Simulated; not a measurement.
## TiRu (Pm-3m): heat capacity C_V against temperature, fitted and tested on a withheld row

System: TiRu (Pm-3m), 1 Ti and 1 Ru in the cell. Cell as run: a = 3.046, b = 3.046, c = 3.046 Å, angles 90.0, 90.0, 90.0°, 2 atoms. From the study “TiRu (Pm-3m): from the cell to its phonons”.

Method: DFT PBEsol, scalar-relativistic, plane waves, PAW; PAW set soft_1. Settings shared by all rows: cutoff 420 eV, 16×16×16 k-mesh, 4×4×4 q-mesh, Methfessel-Paxton occupations, smearing width 0.2 eV, PAW set soft 1. These are harmonic frequencies at zero temperature: anharmonic shifts, linewidths and thermal expansion are left out.

Harmonic thermodynamic functions per atom, from the density of states. Interpolated from a 4×4×4 q mesh.

The table, with one value held back:

| temperature (K) | heat capacity C_V (J/mol-atom/K) |
| --- | --- |
| 0 | 0.00 |
| 50 | 3.01 |
| 100 | 12.00 |
| 200 | 20.26 |
| 300 | 22.68 |
| 400 | 23.63 |
| 500 | 24.09 |
| 600 | 24.34 |
| 700 | ? |
| 800 | 24.60 |
| 900 | 24.67 |
| 1000 | 24.72 |

Choose a law, fit it, and give the withheld heat capacity C_V (temperature = 700 K).

**Law.** At high temperature the harmonic heat capacity approaches 3R as C_V = 3R (1 − Θ²/20T² + b/T⁴), a parabola in 1/T², with Θ the second-moment Debye temperature. Only rows above 0.85 × 3R are used. In symbols, C_V = c0 + c1 w + c2 w², w = 10⁴/T², with heat capacity C_V in J/mol-atom/K.

**Fit.** Least squares on 7 rows gives c0 = 24.9348, c1 = -21.6441 and c2 = 12.1666.

| temperature (K) | w | computed | fit | computed − fit |
| --- | --- | --- | --- | --- |
| 300 | 0.11111 | 22.68 | 22.680 | 0.000 |
| 400 | 0.0625 | 23.63 | 23.630 | 0.000 |
| 500 | 0.04 | 24.09 | 24.089 | 0.001 |
| 600 | 0.027778 | 24.34 | 24.343 | -0.003 |
| 800 | 0.015625 | 24.60 | 24.600 | 0.000 |
| 900 | 0.012346 | 24.67 | 24.669 | 0.001 |
| 1000 | 0.01 | 24.72 | 24.720 | 0.000 |

The intercept, 24.93, stands against 3R = 24.94 J/(mol K). From the linear term, Θ = √(−20 × 10⁴ c1 / c0) = 417 K.

**Prediction.** At temperature = 700 K, w = 0.020408, so the law predicts 24.498 J/mol-atom/K. The computed value is 24.50 J/mol-atom/K, within one unit of its last digit of the prediction. The row lies between fitted rows, so this is an interpolation. The miss is of the size of the rounding of the printed values.

Cost of the run (DFPT phonons, PBEsol, TiRu, 2 atoms, k-mesh 16×16×16, cutoff 420 eV, q-mesh 4×4×4): 3.3 min of wall time on 4 threads of AMD EPYC 9R45 (Zen 5), shared host.

[Hosts, paths, dates, database ids (printed as entryN), source tags and the programs' standing remarks are cut or masked in the printed files.]
